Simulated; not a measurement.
# MgO (Fm-3m): In_Mg, q = 0, part 2 of 2

Wanted: the geometry of In_Mg at charge 0 in MgO (Fm-3m), and the states that it brings. We take a cell of 64 host atoms with 1 Mg taken out and 1 In put in.

Plane-wave PAW DFT, PBEsol; relaxation and single points of a defect supercell.

So far: The starting structure; Geometry, PBEsol.

## 3. Single point on the relaxed structure

Level of this step: plane-wave PAW DFT, PBEsol; single point of a neutral defect supercell on the structure relaxed with PBEsol.

This run also reports how far each state near the gap is spread, and the spin density at the nuclei.

q0_M1.point/input.yaml reads:

```yaml
crystal:
  checkpoint: "../q0_M1.relax_smeared.run"
  host: checkpoint
basis:
  ecutwfc: 420
  xc_grid: 2
hamiltonian:
  xc: pbesol
kpoints:
  mp_grid: { grid: [1, 1, 1] }
magnetization:
  spin_polarized: true
  initial_magnetization: 1
  spin_locking: { lock_magnetization: hard }
scf:
  occupations: { method: fermi_dirac, width: 0.01 }
  max_iter: 100
output:
  forces: true
  eigenvalues: true
  charged_corrections:
    epsilon: 3.25
    static_epsilon: 10.36
    defect_position: [0.5, 0.5, 0.5]
  eigenstates: { localisation: true }
  populations: true
  efg: {}
  band_densities: [{ bands: [v1, v1] }, { bands: [c1, c1] }]
  write_density: true
  write_potential: true
  volumetric_format: npy
checkpoint:
  read: "../q0_M1.relax_smeared.run"
  write: "../q0_M1.point.run"
  compress: false
  write_wavefunctions: false
  write_every: 100000
```

The run is started by

```bash
> dft run input.yaml --threads 4 --pin off --max-ram 9420MiB --backend cpu --events-out ev --progress --plain --runs-dir out
```

Numbers of over 12 decimals in the logs are rounded to 6 here.

The log of the run:

```text
[...]
Warning: the atoms were moved onto the symmetric positions of the space group found under crystal.symmetry.tolerance 1.0e-5 (fractional; [...]
Warning: at least one further symmetry operation maps every atom of the structure, as the run holds it, onto an atom to within 2.34e-5 (fractional), and is not used: no operation is sought that the atoms, as the run holds them, miss by more than 2.00e-5, [...]
Warning: 8 further operations each map every atom onto an atom to within the bar at which the run's group was sought, crystal.symmetry.tolerance = 1.0e-5 (fractional) or twice it, and were not used: together with those that the run uses (2 unitary) they do [...]
Warning: checkpoint.read: the run can stay near the saved state's solution: 53 site(s) moved relative to the saved geometry (max |Δs| = 7.481e-6 fractional); [...]
crystal.checkpoint: the structure is that of <dir>, a `relax` run, at its step 5: its result, under pbesol at a charge of 0 e; 64 atoms read, 0 with a starting moment; crystal.structure_sha256 for this input is
In: output.efg is read without spin–orbit coupling, which moves field gradients at and beside such atoms by some per cent and up to a factor of two; PAW files take it under magnetization.noncollinear and magnetization.spin_orbit
[...]
Crystal: 64 atoms, lattice volume = 598.645 Å³
Basis set: ecut = 420 eV, 11753 PW (Γ), exchange–correlation on 120×120×120 points (8 copies of the dense FFT grid, shifted against one another)
Bands: 322, of which v1, the nominal top of the filled ones, is band 258 counted from 1 (257 counted from 0)
Symmetry: 2 space group operations
[...]
k-points: 1
[...]
Starting moments: Σ|m| = 1 μB on 64 of 64 sites; this step starts from the density that it was given
[...]
SCF iter   2: F=-82835.351811 eV  HF=-82835.351811 eV  |F-HF|=4.37e-10  |Δ(HF+E_count)|=   5.76e-8  Δρ=5.08e-7 (↑5.08e-7 ↓4.85e-7)  dr2=3.16e-9  dr2_m=5.11e-10  M=1.000 μB ∫|m|=1.059 μB  ethr=1.48e-12  ⟨swp⟩=6.0  Hψ=4119  notcnv=0
SCF 1 converged in 2 iterations: F = -82835.351811 eV  dr2 = 3.16e-9
[...]
SCF converged after 2 iterations
Magnetization: 1.0000 μB (258.0000 up, 257.0000 down)
Absolute magnetization: 1.0423 μB (∫|ρ↑−ρ↓|, with the PAW one-centre terms)
[...]
Per-site moments (μB) at R_I (Å): [(0.00261826, 0.867980), (0.00258586, 0.867114), (0.00258623, 0.867133), [... 61 left out ...]
Free energy (F): -82835.351811 eV
[...]
Internal energy: -82835.351811 eV  (E = F + TS)
E sigma→0 (E₀):  -82835.351811 eV
Fermi energy:    12.366770 (↑ 13.261931, ↓ 10.348909) eV
[...]
--- Forces (eV/Å), atoms counted from 1 ---
  atom   1  Mg     0.00032081     0.00000000    -0.00016722
  atom   2  Mg     0.00017511     0.00145953     0.00111922
  [... 28 atoms left out ...]
  atom  31  O     -0.00801802     0.00000000     0.00022352
  [... 14 atoms left out ...]
  atom  46  O     -0.00018935    -0.00911579     0.00041091
  [... 6 atoms left out ...]
  atom  53  O     -0.00004871     0.00000000    -0.00809569
  [... 3 atoms left out ...]
  atom  57  In     0.00124211     0.00000000     0.00014718
  atom  58  Mg     0.00016702    -0.00643653    -0.00764006
  atom  59  Mg    -0.00639490     0.00000000    -0.00682946
  atom  60  Mg    -0.00688495    -0.00660283    -0.00006261
  atom  61  O     -0.00067203     0.00000000     0.00828595
  atom  62  O     -0.00018935     0.00911579     0.00041091
  atom  63  O      0.00765139     0.00000000     0.00022375
  [... 1 atom left out ...]
  max |Σ_I F_I| component: 2.27e-5 eV/Å
--- PAW observables at the nuclei: V_zz in 10²¹ V/m², potentials from the cell's mean, atoms counted from 1 ---
  [... 60 lines on atoms farther from the defect left out ...]
  atom  31  O  V_zz =    +2.171093   η = 0.0000   by run symmetry: allowed
            electrostatic potential = -623.930461 V   contact ρ = 2143.116922 e/Å³   contact ρ_s (e/Å³): all electrons +1.500220, valence +1.505529
  [... 28 lines on atoms farther from the defect left out ...]
  atom  46  O  V_zz =    +2.171910   η = 0.0001   by run symmetry: allowed
[...]
atom  53  O  V_zz =    +2.170941   η = 0.0001   by run symmetry: allowed
[...]
atom  57  In V_zz =    -0.007686   η = 0.4565   by run symmetry: allowed
[...]
atom  58  Mg V_zz =    +0.228308   η = 0.3084   by run symmetry: allowed
[...]
atom  59  Mg V_zz =    +0.228223   η = 0.3077   by run symmetry: allowed
[...]
atom  60  Mg V_zz =    +0.228177   η = 0.3085   by run symmetry: allowed
[...]
atom  61  O  V_zz =    +2.171305   η = 0.0002   by run symmetry: allowed
[...]
atom  62  O  V_zz =    +2.171910   η = 0.0001   by run symmetry: allowed
[...]
atom  63  O  V_zz =    +2.170552   η = 0.0001   by run symmetry: allowed
[...]
--- Band table (eV) ---
[...]
--- Löwdin populations: 64 sites ---
  site symbol       q [e]    m [muB]
     0     Mg      8.4810     0.0099
     1     Mg      8.4803     0.0089
  [... 28 atoms left out ...]
    30      O      7.2250     0.0355
  [... 14 atoms left out ...]
    45      O      7.2250     0.0355
  [... 6 atoms left out ...]
    52      O      7.2250     0.0355
  [... 3 atoms left out ...]
    56     In     12.3848     0.1777
    57     Mg      8.4657     0.0148
    58     Mg      8.4657     0.0148
    59     Mg      8.4657     0.0148
    60      O      7.2250     0.0355
    61      O      7.2250     0.0355
    62      O      7.2250     0.0355
  [... 1 atom left out ...]
  spilling = 0.009049 (of n_electrons = 515.000000)
--- Band densities, each state counted as filled ---
  window                                       electrons  max residual (eV)  cut levels
  bands: [v1, v1]                    1.000000 + 1.000000             1.6e-5           0
  bands: [c1, c1]                    1.000000 + 1.000000             9.9e-6           0
```

It took 16 s on 4 threads of Arm Neoverse V2, shared host; peak memory 1.3 GiB.

From eigenstates.tsv, first k-point; energies on the run's zero. The participation number counts the atoms that a state is spread over, of 64; bands count from 0.

```csv
spin,band,energy (eV),occupation,participation,largest share on,share
down,251,7.682,1.00,10.8,O7,0.16
down,252,7.747,1.00,11.1,O63,0.16
down,253,7.747,1.00,11.1,O46,0.18
down,254,8.263,1.00,33.4,O6,0.04
down,255,8.263,1.00,33.8,O7,0.04
down,256,8.263,1.00,33.8,O5,0.04
down,257,12.424,0.00,30.0,In57,0.12
down,258,14.323,0.00,16.4,In57,0.20
down,259,15.553,0.00,29.7,In57,0.10
down,260,15.553,0.00,29.7,In57,0.10
down,261,15.553,0.00,26.5,In57,0.10
up,252,7.692,1.00,13.1,O63,0.14
up,253,7.692,1.00,13.1,O46,0.16
up,254,8.252,1.00,33.1,O6,0.04
up,255,8.252,1.00,33.6,O7,0.04
up,256,8.252,1.00,33.6,O5,0.04
up,257,12.310,1.00,26.7,In57,0.13
up,258,14.214,0.00,18.0,In57,0.19
up,259,15.444,0.00,27.6,In57,0.11
up,260,15.444,0.00,27.6,In57,0.11
up,261,15.444,0.00,24.8,In57,0.11
up,262,15.944,0.00,50.2,O8,0.03
```

Under PBEsol at the zone centre alone, the highest filled state is spin up, spread over 27 of 64 atoms, and the lowest empty one, 0.11 eV above it, is spin down, spread over 30 of 64 atoms.

Löwdin populations of the atoms near the centre, and their excess over far atoms of the same element, which can also hold differences between inequivalent host sites (the log counts sites from 0):

```csv
atom,distance from the centre (Å),electrons,excess
In57,0.00,12.385,-
O63,2.19,7.225,-0.156
O61,2.19,7.225,-0.156
O62,2.19,7.225,-0.156
O46,2.19,7.225,-0.156
O53,2.19,7.225,-0.156
O31,2.19,7.225,-0.156
Mg59,3.02,8.466,-0.015
```

The largest moments in the atoms' spheres: In57 0.06, O31 0.03, O62 0.03, O46 0.03, O61 0.03, O53 0.03 μB.

Isotropic hyperfine couplings from the contact spin densities (Fermi contact term with core polarisation, no dipolar part), the largest:

```csv
atom,isotope,distance from the centre (Å),contact spin density (e/Å³),A (MHz)
In57,115In,0.00,33.8,4932.1
O31,17O,2.19,1.50,-134.8
O46,17O,2.19,1.50,-134.8
O62,17O,2.19,1.50,-134.8
O61,17O,2.19,1.50,-134.8
O53,17O,2.19,1.50,-134.7
O63,17O,2.19,1.50,-134.7
O47,17O,4.71,0.573,-51.5
O55,17O,4.71,0.573,-51.5
O37,17O,4.72,0.573,-51.5
```

Spin density in the ac plane at fractional y = 0.500, through the centre, with atoms of Mg and O and In within 0.45 Å of it.

Ten even steps from '0' (-0.04 e/Å³) to '9' (0.11 e/Å³), each cell a mean:
```
222222332222222223322222
222222222222222222222222
222222222223332222222222
222222222222322222222222
222222222222222222222222
322222222235642222222223
322222222237942222222223
222222222223322222222222
222222222333233322222222
222222222343343322222222
223322432332234324422322
223323962330023239623322
223323752331023337522322
222222322343334323322222
222222222333333322222222
222222222222222222222222
322222222225632222222223
332222222237942222222223
222222222223322222222222
222222222222222222222222
222222222223332222222222
222222222223332222222222
222222322222222222222222
222222332222222223322222
```
Columns run along a (8.4 Å), rows up along c (8.4 Å). Atoms in or near the plane, at fractional coordinates: Mg at (0.00, 0.00), Mg at (0.25, 0.25), O at (0.00, 0.25), O at (0.25, 0.00), Mg at (0.00, 0.50), Mg at (0.25, 0.75), O at (0.00, 0.75), O at (0.24, 0.50), Mg at (0.50, 0.00), Mg at (0.75, 0.25), O at (0.50, 0.24), O at (0.75, 0.00), In at (0.50, 0.50), Mg at (0.75, 0.75) and more.

Electrostatic potential energy in the ac plane at fractional y = 0.500, through the centre, with atoms of Mg and O and In within 0.45 Å of it. With pseudopotentials it is smooth inside the atoms' cores, unlike the true potential.

Values in eV, 13 rows by 16 columns, each cell a mean:
```
-36  -3   9 -13 -19   5   5 -26 -36  -3   9 -11 -20   5   5 -26
  6  10  10   6   5   9  10   6   4  10  10   7   5   9  10   7
-23   4   3 -34 -41  -3   8 -19 -27   2   5 -28 -44  -6   8 -14
-29   1   2 -39 -46  -5   8 -17 -26   3   4 -33 -50  -8   7 -20
  6  10  10   4   3   8   9   5   3   8   9   5   3   8  11   8
-24   1   9  -8  -9   8  -1 -22 -25  -9   8  -2 -13   5   6 -16
-58 -11   3 -32 -32   1  -9 -31 -32 -20   5 -20 -38  -7   1 -44
 -7   5  10   2   2  10   3 -13 -17  -3   9   6  -1   9   8  -3
 -1  10   8  -4  -7   5  10   4   1   9   8  -2  -8   5  10   3
-36  -2   1 -48 -57  -8   7 -25 -34  -1   2 -42 -61 -13   6 -25
-10   8   6 -18 -23   2  10  -8 -15   6   7 -14 -26   0  10  -3
  0   8  11   7   5  10   9   3   0   8  11   7   4  10   9   3
-51  -8   7 -23 -31   1   3 -39 -52  -8   7 -21 -32   0   2 -39
```
Columns run along a (8.4 Å; values clipped at the 3rd and 97th percentile), rows up along c (8.4 Å). Atoms in or near the plane, at fractional coordinates: Mg at (0.00, 0.00), Mg at (0.25, 0.25), O at (0.00, 0.25), O at (0.25, 0.00), Mg at (0.00, 0.50), Mg at (0.25, 0.75), O at (0.00, 0.75), O at (0.24, 0.50), Mg at (0.50, 0.00), Mg at (0.75, 0.25), O at (0.50, 0.24), O at (0.75, 0.00), In at (0.50, 0.50), Mg at (0.75, 0.75) and more.

Valence density in the ac plane at fractional y = 0.500, through the centre, with atoms of Mg and O and In within 0.45 Å of it. It is the smooth field of the valence electrons, not physical close to the nuclei.

Values in e/Å³, 13 rows by 16 columns, each cell a mean:
```
 7  1  0  3  3  1  0  4  7  1  0  2  3  1  0  4
 0  0  0  0  0  0  0  0  1  0  0  0  0  0  0  0
 4  1  0  6  9  1  1  3  4  1  0  5 10  1  1  3
 5  1  0  8 10  1  1  3  4  1  0  6 12  1  1  3
 1  0  0  0  0  0  0  1  1  0  0  0  0  0  0  0
 4  0  0  2  2  1  1  3  4  1  0  1  3  1  0  2
16  1  1  5  5  1  1  7  9  2  1  3  6  2  0  9
 1  0  0  1  1  0  0  1  2  1  0  1  1  0  0  1
 1  0  0  1  1  0  0  1  1  0  0  1  1  0  0  1
 6  1  0 11 15  1  1  4  5  1  0  8 17  1  1  4
 2  1  0  3  4  0  0  2  3  1  0  2  4  0  0  2
 1  0  0  1  1  0  0  0  1  0  0  1  1  0  0  0
13  1  1  4  5  1  0  8 13  1  1  3  5  1  0  8
```
Columns run along a (8.4 Å), rows up along c (8.4 Å). Atoms in or near the plane, at fractional coordinates: Mg at (0.00, 0.00), Mg at (0.25, 0.25), O at (0.00, 0.25), O at (0.25, 0.00), Mg at (0.00, 0.50), Mg at (0.25, 0.75), O at (0.00, 0.75), O at (0.24, 0.50), Mg at (0.50, 0.00), Mg at (0.75, 0.25), O at (0.50, 0.24), O at (0.75, 0.00), In at (0.50, 0.50), Mg at (0.75, 0.75) and more.

## 4. One more run at this charge

The first relaxation is repeated from another random start, with a change in its input.

q0_M1.try0/input.yaml reads:

```yaml
crystal:
  lattice:
    - [8.42797294, 0.0, 0.0]
    - [0.0, 8.42797294, 0.0]
    - [0.0, 0.0, 8.42797294]
  atoms:
    - { symbol: Mg, position: [0.0, 0.0, 0.0] }
    - { symbol: Mg, position: [0.0, 0.25, 0.25] }
[... 9 atom lines left out ...]
    - { symbol: Mg, position: [0.25, 0.25, 0.5] }
[... 6 atom lines left out ...]
    - { symbol: Mg, position: [0.25, 0.5, 0.25] }
[... 8 atom lines left out ...]
    - { symbol: Mg, position: [0.25, 0.75, 0.5] }
[... 2 atom lines left out ...]
    - { symbol: O, position: [0.25, 0.5, 0.5] }
[... 2 atom lines left out ...]
    - { symbol: Mg, position: [0.5, 0.25, 0.25] }
[... 7 atom lines left out ...]
    - { symbol: Mg, position: [0.5, 0.25, 0.75] }
[... 3 atom lines left out ...]
    - { symbol: O, position: [0.5, 0.25, 0.5] }
[... 6 atom lines left out ...]
    - { symbol: O, position: [0.5, 0.5, 0.25] }
[... 3 atom lines left out ...]
    - { symbol: In, position: [0.5, 0.5, 0.5] }
[... 3 atom lines left out ...]
    - { symbol: O, position: [0.5, 0.5, 0.75] }
    - { symbol: O, position: [0.5, 0.75, 0.5] }
    - { symbol: O, position: [0.75, 0.5, 0.5] }
    - { symbol: O, position: [0.75, 0.75, 0.75] }
  host:
    repeats: [2, 2, 2]
    atoms:
      - { symbol: Mg, position: [0.0, 0.0, 0.0] }
      - { symbol: Mg, position: [0.0, 0.5, 0.5] }
      # ... 6 more atoms of the perfect host
basis:
  ecutwfc: 420
  xc_grid: 2
hamiltonian:
  xc: pbesol
kpoints:
  mp_grid: { grid: [1, 1, 1] }
magnetization:
  spin_polarized: true
  initial_magnetization: 1
  spin_locking: { lock_magnetization: hard }
scf:
  occupations: { method: fermi_dirac, width: 0.01 }
  max_iter: 100
output:
  forces: true
  charged_corrections:
    epsilon: 3.25
    static_epsilon: 10.36
    defect_position: [0.5, 0.5, 0.5]
relax:
  f_tol: 0.01
  max_steps: 40
  random_displacement: { amplitude: 0.05, seed: 1189 }
  constraints:
    - { sites: [0, 1, 2, 3, 4, 5, 6, 7, 8, 9, 10, 12, 13, 14, 15, 16, 17, 19, 20, 21, 22, 23, 24, 25, 28, 29, 31, 32, 34, 35, 36, 37, 38, 39, 40, 42, 44, 46, 47, 48, 51, 53, 54, 55, 63], fix: xyz }
```

The log of the run:

```text
[...]
Crystal: 64 atoms, lattice volume = 598.645 Å³
Basis set: ecut = 420 eV, 11753 PW (Γ), exchange–correlation on 120×120×120 points (8 copies of the dense FFT grid, shifted against one another)
Bands: 322, of which v1, the nominal top of the filled ones, is band 258 counted from 1 (257 counted from 0)
Symmetry: 1 space group operations
k-points: 1
[...]
Starting moments: Σ|m| = 1 μB on 64 of 64 sites
[...]
SCF iter   1: F=—  HF=-82836.922817 eV  |F-HF|=—  |Δ(HF+E_count)|=         —  Δρ=3.75e-2 (↑3.42e-2 ↓3.75e-2)  dr2=1.64e1  dr2_m=1.75e-2  M=1.000 μB ∫|m|=1.004 μB  β_m=0.30  ethr=3.10e-3  ⟨swp⟩=6.0  Hψ=2748  notcnv=0  defer=6
[...]
SCF iter   9: F=-82834.476889 eV  HF=-82834.476890 eV  |F-HF|=5.32e-7  |Δ(HF+E_count)|=   6.87e-7  Δρ=5.91e-6 (↑5.91e-6 ↓5.77e-6)  dr2=6.20e-7  dr2_m=7.43e-10  M=1.000 μB ∫|m|=1.050 μB  ethr=2.30e-10  ⟨swp⟩=3.5  Hψ=1434  notcnv=0
SCF 1 converged in 9 iterations: F = -82834.476889 eV  dr2 = 6.20e-7
[...]
relax step   1: F+E_penalty+E_count = -82834.47688934 eV  Δ(F+E_penalty+E_count) = +0.000e0 eV  max|allowed force component| = 2.204e0 eV/Å  Δτ_max = 0.0000 Å  (9 SCF iters, dr2 threshold 2.50e-6 eV, accepted)
[...]
relax step   2: F+E_penalty+E_count = -82835.06274251 eV  Δ(F+E_penalty+E_count) = -5.859e-1 eV  max|allowed force component| = 1.008e0 eV/Å  Δτ_max = 0.0653 Å  (5 SCF iters, dr2 threshold 1.00e-4 eV, accepted)
[...]
atom  31  O     -0.00959936     0.00003919    -0.00075113
  [... 2 atoms left out ...]
  atom  34  Mg    -0.00053149     0.00524373     0.00490804
  [... 7 atoms left out ...]
  atom  42  Mg     0.00045741     0.00542866    -0.00554632
  [... 3 atoms left out ...]
  atom  46  O      0.00046343    -0.00955609     0.00024215
  [... 6 atoms left out ...]
  atom  53  O      0.00063958     0.00023014    -0.00886172
  [... 3 atoms left out ...]
  atom  57  In    -0.00037911     0.00023200    -0.00079818
  [... 3 atoms left out ...]
  atom  61  O     -0.00046562    -0.00062118     0.00962943
  atom  62  O      0.00004322     0.00899460     0.00029120
  atom  63  O      0.00892910    -0.00037752     0.00042196
  [... 1 atom left out ...]
  max |Σ_I F_I| component: 7.87e-6 eV/Å
--- Band table (eV) ---
[...]
--- Relaxed structure (5 steps of the walk, 5 accepted, 0 SCFs on fresh bases) ---
  F+E_penalty+E_count = -82835.33691420 eV   max|allowed force component| = 9.629e-3 eV/Å
  atoms:
    - { symbol: Mg, position: [0.0, 0.0, 0.0] }
    - { symbol: Mg, position: [0.0, 0.25, 0.25] }
[...]
- { symbol: Mg, position: [0.246162, 0.246165, 0.499987] }
[...]
- { symbol: O, position: [0.240548, 0.500002, 0.500010] }
[...]
- { symbol: Mg, position: [0.500006, 0.246173, 0.246172] }
[...]
- { symbol: Mg, position: [0.499992, 0.246167, 0.753835] }
    [... 3 atoms left out ...]
    - { symbol: O, position: [0.499994, 0.240547, 0.499999] }
    [... 6 atoms left out ...]
    - { symbol: O, position: [0.499990, 0.500001, 0.240544] }
    [... 3 atoms left out ...]
    - { symbol: In, position: [0.500005, 0.500002, 0.500004] }
    [... 3 atoms left out ...]
    - { symbol: O, position: [0.500007, 0.500009, 0.759454] }
    - { symbol: O, position: [0.499999, 0.759461, 0.499998] }
    - { symbol: O, position: [0.759460, 0.500007, 0.499996] }
    [... 1 atom left out ...]
[key lines of the parts left out:]
SCF converged after 2 iterations
Magnetization: 1.0000 μB (258.0000 up, 257.0000 down)
Free energy (F): -82835.336914 eV
Fermi energy:    12.377234 (↑ 13.277484, ↓ 10.354930) eV
```

Elapsed: 33 s, on 4 threads; peak memory 1.4 GiB.

The run converged with other settings, drawn as a test and not checked for convergence; the results below rest on the first set.

What was changed: neighbours alone relax (within 3.6 A).

Its energy stands 0.015 eV above that of the sound run.

From the caveats of place-levels on the PBEsol run of this state at the zone centre alone, each cut to its opening words:

- charge 0 (1 μB): its only k-point is the zone centre, where a defect's energies can be off by tenths of an eV or more
- charge 0 (1 μB): flagged: stability check not made

## 5. Outcome

* charge: 0
* total moment: 1.00 μB, locked in the input
* energy gained in the first finished relaxation of this state as set up: 1.38 eV, from the randomly displaced start
* largest displacement from the ideal sites: 0.08 Å
* neighbours of In57: O 2.19, O 2.19, O 2.19, O 2.19, O 2.19, O 2.19 Å
* move of In57 off its site: 0.00 Å
* highest filled state at the first k-point: spin up, spread over 27 of 64 atoms
* lowest empty state at the first k-point: 0.11 eV above it, spin down, spread over 30 of 64 atoms
* largest contact hyperfine coupling: 4932 MHz (115In, In57)

At charge 0 the cell relaxes by 1.38 eV from its start (a figure that depends in part on that start) in its first finished relaxation; after the last one (PBEsol) atoms stand up to 0.08 Å from the ideal sites; at the first k-point the highest filled state is spread over 27 of 64 atoms and the lowest empty one lies 0.11 eV above it. place-levels (PBEsol) holds charge 0 at 1 μB. The energy fell by 1.376 eV from the randomly displaced start; against the sites as typed, O31 ends farthest off, by 0.08 Å, once the mean shift is taken out. What this leaves open: sampling at the zone centre alone can move energies of charged and open-shell states by tenths of an eV or more in cells of this size; the images are only 8.4 Å apart; PBEsol makes the gap too small and tends to spread out bound carriers; spin–orbit coupling, which can matter with heavy atoms, is left out.

[Logs are printed without paths, hosts, clocks, repeated set-up lines and the standing remarks that a program may print on its own settings, such as how far it seeks lower states.]

[Hosts, paths, dates, database ids (printed as entryN), source tags and the programs' standing remarks are cut or masked in the printed files.]

[A defect's name tells the site on which it was built; relaxed atoms can leave that site.]

[For some hosts the program warned that the k-mesh of the response run may be too coarse for force constants and the static dielectric constant; such warnings are not shown here.]
